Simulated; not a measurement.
# Calculated records

```
! title: Tc of CePRuO (P4/nmm) from its phonons
! method: DFT PBEsol, scalar-relativistic, plane waves, PAW, the trivalent lanthanide norm-conserving with 4f in the core; PAW set nc+soft_1
! program: unnamed code
! settings of one run: cutoff 653.073 eV, 6×6×3 k-mesh, Methfessel-Paxton occupations, smearing width 0.2 eV, 12×12×8 scattering mesh, 2×2×1 q-mesh, PAW set nc+soft 1
! cost: 7 runs, 22 min in all on 8 threads of Arm Neoverse V1, shared host (the runs of this entry)
! notes: In doubt: the program doubts the meshes or the phonons of the coupling sums (in some of the runs), which bears on λ, Tc and transport values. The files freeze the 4f shell of Ce into the core, so its moment is left out. The program’s warnings: mixed PAW set and vibrations at or below zero. The q mesh has one point along an axis, so branches along it are rough. The resistivity is not converged: the component that moves most changes by 17 % between the two finest meshes at 300 K. By the run’s own test λ is not converged in the fine mesh: it moves by 9 % between the two finest, and by up to 20 % in the other runs. [rest of the remark cut]
! meshes: q 2×2×1, k 6×6×3, scattering 12×12×8
! coupling constant λ: 0.335
! log mean phonon energy ħω_log: 22.0 meV
! Allen–Dynes Tc at μ* = 0.1: 0.327 K
! Allen–Dynes Tc at μ* = 0.13: 0.0872 K
! anisotropic Eliashberg Tc at μ* = 0.1: 0.414 K
! anisotropic Eliashberg Tc at μ* = 0.13: 0.135 K
CELL_PARAMETERS angstrom
4.03571 0.00000 0.00000
0.00000 4.03571 0.00000
0.00000 0.00000 8.33837
ATOMIC_POSITIONS crystal
Ce 0.00000 0.50000 0.85208
Ce 0.50000 0.00000 0.14792
P 0.50000 0.00000 0.63654
P 0.00000 0.50000 0.36346
Ru 0.00000 0.00000 0.50000
Ru 0.50000 0.50000 0.50000
O 0.50000 0.50000 0.00000
O 0.00000 0.00000 0.00000
```

[Logs are printed without paths, hosts, clocks, repeated set-up lines and the standing remarks that a program may print on its own settings, such as how far it seeks lower states.]

[Hosts, paths, dates, database ids (printed as entryN), source tags and the programs' standing remarks are cut or masked in the printed files.]
